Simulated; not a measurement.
# H_i (bond centre, by Cl) in KCl (Fm-3m): charge-transition levels and formation energies

Aim: at which Fermi levels does H_i (bond centre, by Cl) in KCl (Fm-3m) change its charge? The model is a cell of 54 host atoms with 1 H put in.

Calculated with an electronic-structure code; place-levels on HSE06 runs: charge-transition levels and formation energies with image-charge correction and potential alignment at the atomic sites.

In doubt: a hybrid run on one k-point (in some of the runs), which bears on gaps, levels and energies.

## (1) The structure

The cell holds 55 atoms: 27 K, 27 Cl and 1 H. Its edges and angles: a = 13.243 Å, b = 13.243 Å, c = 13.243 Å, α = 60.0°, β = 60.0°, γ = 60.0°. It derives from KCl (space group Fm-3m). Nearest the centre at fractional (0.431, 0.569, 0.569): H55 at 0.00 Å, Cl28 at 1.29 Å, K35 at 1.83 Å, K51 at 3.38 Å, K47 at 3.38 Å, K29 at 3.38 Å, K33 at 3.38 Å, Cl16 at 3.62 Å.

As a file:

```xyz
55
Lattice="0.0000 9.3644 9.3644 9.3644 0.0000 9.3644 9.3644 9.3644 0.0000" Properties=species:S:1:pos:R:3 pbc="T T T"
K     0.0000    0.0000    0.0000
Cl    3.1215    3.1215    3.1215
K     3.1215    3.1215    0.0000
Cl    6.2430    6.2430    3.1215
K     6.2430    6.2430    0.0000
Cl    9.3644    9.3644    3.1215
K     3.1215    0.0000    3.1215
Cl    6.2430    3.1215    6.2430
K     6.2430    3.1215    3.1215
Cl    9.3644    6.2430    6.2430
K     9.3644    6.2430    3.1215
Cl   12.4859    9.3644    6.2430
K     6.2430    0.0000    6.2430
Cl    9.3644    3.1215    9.3644
K     9.3644    3.1215    6.2430
Cl   12.4859    6.2430    9.3644
K    12.4859    6.2430    6.2430
Cl   15.6074    9.3644    9.3644
K     0.0000    3.1215    3.1215
Cl    3.1215    6.2430    6.2430
K     3.1215    6.2430    3.1215
Cl    6.2430    9.3644    6.2430
K     6.2430    9.3644    3.1215
Cl    9.3644   12.4859    6.2430
K     3.1215    3.1215    6.2430
Cl    6.2430    6.2430    9.3644
K     6.2430    6.2430    6.2430
Cl    9.3644    9.3644    9.3644
K     9.3644    9.3644    6.2430
Cl   12.4859   12.4859    9.3644
K     6.2430    3.1215    9.3644
Cl    9.3644    6.2430   12.4859
K     9.3644    6.2430    9.3644
Cl   12.4859    9.3644   12.4859
K    12.4859    9.3644    9.3644
Cl   15.6074   12.4859   12.4859
K     0.0000    6.2430    6.2430
Cl    3.1215    9.3644    9.3644
K     3.1215    9.3644    6.2430
Cl    6.2430   12.4859    9.3644
K     6.2430   12.4859    6.2430
Cl    9.3644   15.6074    9.3644
K     3.1215    6.2430    9.3644
Cl    6.2430    9.3644   12.4859
K     6.2430    9.3644    9.3644
Cl    9.3644   12.4859   12.4859
K     9.3644   12.4859    9.3644
Cl   12.4859   15.6074   12.4859
K     6.2430    6.2430   12.4859
Cl    9.3644    9.3644   15.6074
K     9.3644    9.3644   12.4859
Cl   12.4859   12.4859   15.6074
K    12.4859   12.4859   12.4859
Cl   15.6074   15.6074   15.6074
H    10.6560    9.3644    9.3644
```

Known beforehand: the electronic dielectric constant, 2.38, and the static one, 5.25, from a response run on this crystal (DFPT, PBEsol) at that run's own cell.

The cell's shortest repeat is 13.2 Å.

## (2) Charge states

A transition level is the Fermi level at which two charge states cost the same, so each charge needs its own total energy, at its own relaxed structure.

Random displacements of about 0.05 Å break the site symmetry at the start, so that the relaxation can reach a distorted minimum if there is one. Forces are taken at one point at (¼, ¼, ¼). The cell holds 1 electron more than the neutral one, with a uniform background that keeps it neutral on the whole.

One state's input; the others differ in charge, spin, start and seed, and in occupations where the table says so.

The input, qm1.relax/input.yaml:

```yaml
crystal:
  lattice:
    - [0.0, 3.12148172, 3.12148172]
    - [3.12148172, 0.0, 3.12148172]
    - [3.12148172, 3.12148172, 0.0]
  atoms:
    - { symbol: K, position: [0.0, 0.0, 0.0] }
    - { symbol: Cl, position: [0.5, 0.5, 0.5] }
  supercell: [3, 3, 3]
  defects:
    - { interstitial: { symbol: H, position: [0.431039, 0.568961, 0.568961] } }
total_charge: -1
basis:
  ecutwfc: 420
  xc_grid: 2
hamiltonian:
  xc: pbesol
kpoints:
  mp_grid: { grid: [1, 1, 1], shift: [0.25, 0.25, 0.25] }
scf:
  occupations: { method: fixed }
  max_iter: 80
output:
  forces: true
  charged_corrections:
    epsilon: 2.38
    static_epsilon: 5.25
    defect_position: [0.431039, 0.568961, 0.568961]
relax:
  f_tol: 0.02
  max_steps: 60
  random_displacement: { amplitude: 0.05, seed: 1370 }
checkpoint:
  write: "../qm1.relax.run"
  compress: false
  write_wavefunctions: true
  write_every: 100000
```

Run with:

```bash
$ dft run input.yaml --threads 8 --pin off --max-ram 17899MiB --backend cpu --events-out ev --progress --plain --runs-dir out
```

Exact exchange opens the gap and lessens the self-interaction that spreads bound carriers; this run is a single point that starts from the saved hybrid relaxation.

The run of this state that the levels use, under HSE06:

The input, qm1.hybq/input.yaml:

```yaml
crystal:
  checkpoint: "../qm1.hrelax.run"
  host: checkpoint
total_charge: -1
basis:
  ecutwfc: 420
  xc_grid: 2
hamiltonian:
  xc: hse06
kpoints:
  mp_grid: { grid: [1, 1, 1], shift: [0.25, 0.25, 0.25] }
scf:
  occupations: { method: fixed }
  max_iter: 80
output:
  forces: true
  charged_corrections:
    epsilon: 2.38
    static_epsilon: 5.25
    defect_position: [0.431039, 0.568961, 0.568961]
  eigenvalues: true
  eigenstates: { localisation: true }
  populations: true
checkpoint:
  read: "../qm1.hrelax.run"
  write: "../qm1.hybq.run"
  compress: false
  write_wavefunctions: false
  write_every: 100000
```

Relaxations under PBEsol at one point at (¼, ¼, ¼); times on 8 threads of Arm Neoverse V1, shared host:

| charge | moment (μB) | occupations | outcome | steps | largest displacement against the far atoms (Å) | time |
| --- | --- | --- | --- | --- | --- | --- |
| −1 | 0 | fixed | converged | 16 | 2.21 | 2.5 min |
| 0 | 1 | fixed | converged | 17 | 2.23 | 6.7 min |
| +1 | 0 | fixed | converged | 18 | 1.58 | 2.8 min |

Relaxations under HSE06 at the zone centre alone; times on 8 threads of Arm Neoverse V1, shared host:

| charge | moment (μB) | occupations | outcome | steps | largest displacement against the far atoms (Å) | time |
| --- | --- | --- | --- | --- | --- | --- |
| −1 | 0 | fixed | converged | 1 | 2.21 | 83 s |
| 0 | 1 | fixed | converged | 1 | 2.23 | 3.2 min |
| +1 | 0 | fixed | converged | 2 | 1.58 | 2.5 min |

Single points under HSE06 at one point at (¼, ¼, ¼); times on 8 threads of Arm Neoverse V1, shared host:

| charge | moment (μB) | occupations | outcome | time |
| --- | --- | --- | --- | --- |
| −1 | 0 | fixed | converged | 4.3 min |
| 0 | 1 | fixed | converged | 9.5 min |
| +1 | 0 | fixed | converged | 3.9 min |

Distances (Å) from H55 to the nearest atoms after relaxation with HSE06:

| charge | moment (μB) | 1. | 2. | 3. | 4. | 5. | 6. |
| --- | --- | --- | --- | --- | --- | --- | --- |
| −1 | 0 | K 2.45 | K 2.46 | K 2.46 | K 2.46 | Cl 3.06 | Cl 3.06 |
| 0 | 1 | K 2.71 | K 2.72 | K 2.72 | K 2.72 | Cl 2.73 | Cl 2.73 |
| +1 | 0 | Cl 1.56 | Cl 1.57 | K 2.69 | K 2.69 | Cl 3.82 | Cl 3.82 |

## (3) Levels against the band edges, HSE06

A charged cell interacts with its images and the background, and its potential has another zero than the host's. place-levels removes the first by a point-charge model, screened by the static dielectric constant since the ions have relaxed around the charge, and the second by comparing potentials at atoms far from the defect.

The host is a run of the defect-free crystal in the same cutoffs, grids and k-points, so that basis and sampling errors cancel in part in the differences. The host is run in a cell of 2 atoms on a matching mesh. Its band edges are searched through the zone by a band path, so the gap is smaller than, or equal to, that on the mesh. Chemical potentials are energies per atom of H (H2 molecule), run with the same functional and cutoff.

The input, levels.hybq.yaml:

```yaml
host:
  run: host.hybq.run
states: [qm1.hybq.run, q0_M1.hybq.run, qp1.hybq.run]
geometry_from:
  qm1.hybq.run: qm1.hrelax.run
  q0_M1.hybq.run: q0_M1.hrelax.run
  qp1.hybq.run: qp1.hrelax.run
chemical_potentials:
  H:
    energy: -15.897708
    dataset: "<sha256 of the dataset>"
```

Run with:

```bash
$ dft place-levels levels.hybq.yaml -- --threads 8 --pin off --max-ram 17899MiB
```

Numbers of over 12 decimals in the logs are rounded to 6 here.

The program printed:

```text
[... repeated set-up lines and file paths are left out, and long positions are rounded to six places ...]
(+1/0) 4.106 eV above the valence edge, 2.484 eV under the conduction edge
(0/-1) 4.234 eV above the valence edge, 2.355 eV under the conduction edge
formation energy of charge +1: -1.663 eV with the Fermi level at the valence edge
formation energy of charge 0: +2.443 eV with the Fermi level at the valence edge
formation energy of charge -1: +6.677 eV with the Fermi level at the valence edge
  edges by hse06, gap 6.589 eV; the host is sampled to repeats of 13.24 Å
  the defect's cells are sampled to repeats of 13.24 Å, like sampling
  charge +1: -70835.3769 eV with its correction of +0.330 eV, at epsilon 5.25, aligned at sites: -0.0062 eV, mean over 14 atomic sites at or beyond 6.62 Å from the defect at [0.4310, 0.5690, 0.5690], with -0.018602 for the charge's moments and without [...]
  charge 0: +0.000 eV for its dipole among its images, +0.000 omitted
  charge -1: -70826.9784 eV with its correction of +0.305 eV, at epsilon 5.25, aligned at sites: +0.0304 eV, mean over 14 atomic sites at or beyond 6.62 Å from the defect at [0.4310, 0.5690, 0.5690], with +0.000000 for the charge's moments and without [...]
  of the host: (host) hybrid's levels can ripple along a path where its exchange mesh is coarse, and an extremum then takes the crest, of which none of its warnings tells: converge the edges in the exchange mesh (kpoints.mp_grid)
  of states[2] (qp1.hybq.run): how wide its charge is, is not read beside other atoms or cores, and a band state would take no correction. [...]
  of states[1] (q0_M1.hybq.run): stability_check_not_made; of the run under geometry_from: stability_check_not_made
  of states[0] (qm1.hybq.run): how wide its charge is, is not read beside other atoms or cores, and a band state would take no correction. [...]
```

Wall time 0.21 s (8 threads of Arm Neoverse V1, shared host).

Levels between the charges placed, in eV above the valence top:

|  | gap (eV) | (+1/0) | (0/−1) |
| --- | --- | --- | --- |
| HSE06 | 6.59 | 4.11 | 4.23 |

Corrections by state:

| charge | moment (μB) | image terms and alignment (eV) | band filling (eV) | ε used | over the lowest of its charge, as the program ranks them, band filling apart (eV) |
| --- | --- | --- | --- | --- | --- |
| +1 | 0.0 | 0.330 | - | 5.25 | 0.000 |
| 0 | 1.0 | 0.000 | - | - | 0.000 |
| −1 | 0.0 | 0.305 | - | 5.25 | 0.000 |

From the program's caveats on the states, each cut to its opening words:

- charge +1, −1: how wide its charge is, is not read beside other atoms or cores, and a band state would take no correction
- charge +1: the far atoms show a dipole or second moment of the defect's charge, for which the correction takes or leaves out 0.102 eV: further moments aren't read, and [...]
- charge +1: its displacements don't fall off away from the defect: farther atoms stand 0.062 Å off the host's places
- charge 0 (1 μB): flagged: stability check not made
- charge −1: its displacements don't fall off away from the defect: farther atoms stand 0.021 Å off the host's places

Chemical potentials of the elements' reference phases, run alike. Formation energy by charge state (elemental references; gap 6.59 eV):

| charge | at valence top (eV) | at conduction bottom (eV) | correction included (eV) |
| --- | --- | --- | --- |
| +1 | -1.66 | 4.93 | 0.33 |
| 0 | 2.44 | 2.44 | 0.00 |
| −1 | 6.68 | 0.09 | 0.31 |

(Fermi level (eV), lowest formation energy (eV)): (0.00, -1.66), (0.60, -1.06), (1.20, -0.47), (1.80, 0.13), (2.39, 0.73), (2.99, 1.33), (3.60, 1.93), (4.20, 2.44), (4.79, 1.88), (5.39, 1.28), (5.99, 0.69), (6.59, 0.09)

Transition levels lie at 4.11 eV (+1/0) and 4.23 eV (0/−1) above the valence top. The formation energy turns negative for some Fermi levels (elemental references), which would push the Fermi level away from there.

## (4) Results

- gap of the host: 6.59 eV (HSE06)
- level (plus 1/0): 4.11 eV above the valence top
- level (0/minus 1): 4.23 eV above the valence top
- lowest of the charges placed, just above the valence top (0.02 eV): +1
- lowest of the charges placed, just below the conduction bottom (0.02 eV): −1
- lowest formation energy at mid-gap of the charges run, elemental references: 1.63 eV

**Reading.** Of the charges placed (−1, 0 and +1), the lowest changes at 4.11 eV (+1/0) and 4.23 eV (0/−1) above the valence top, in a gap of 6.59 eV. Charges above +1 and below −1 were not placed, so these runs say nothing of levels that involve them. States placed: +1 at 0 μB; 0 at 1 μB; −1 at 0 μB. Other spin states or structures, where not listed, weren't placed. At charge −1, 0 and +1 the atom put in ends up to 2.2 Å from its starting place, so the name tells the start alone and the levels can join different sites. H is taken at its element; compounds, which aren't counted here, bound the chemical potentials and would shift these formation energies. Keep in mind: one k-point off the zone centre stands for the whole zone; where a gas molecule sets a chemical potential or the host's formation energy, its binding is uncorrected.

[Logs are printed without paths, hosts, clocks, repeated set-up lines and the standing remarks that a program may print on its own settings, such as how far it seeks lower states.]

[Hosts, paths, dates, database ids (printed as entryN), source tags and the programs' standing remarks are cut or masked in the printed files.]

[Where a table of states has a column of steps, it counts the stored structures, which are thinned; the runs took as many ionic steps or more.]

[A defect's name tells the site on which it was built; relaxed atoms can leave that site.]

[For some hosts the program warned that the k-mesh of the response run may be too coarse for force constants and the static dielectric constant; such warnings are not shown here.]
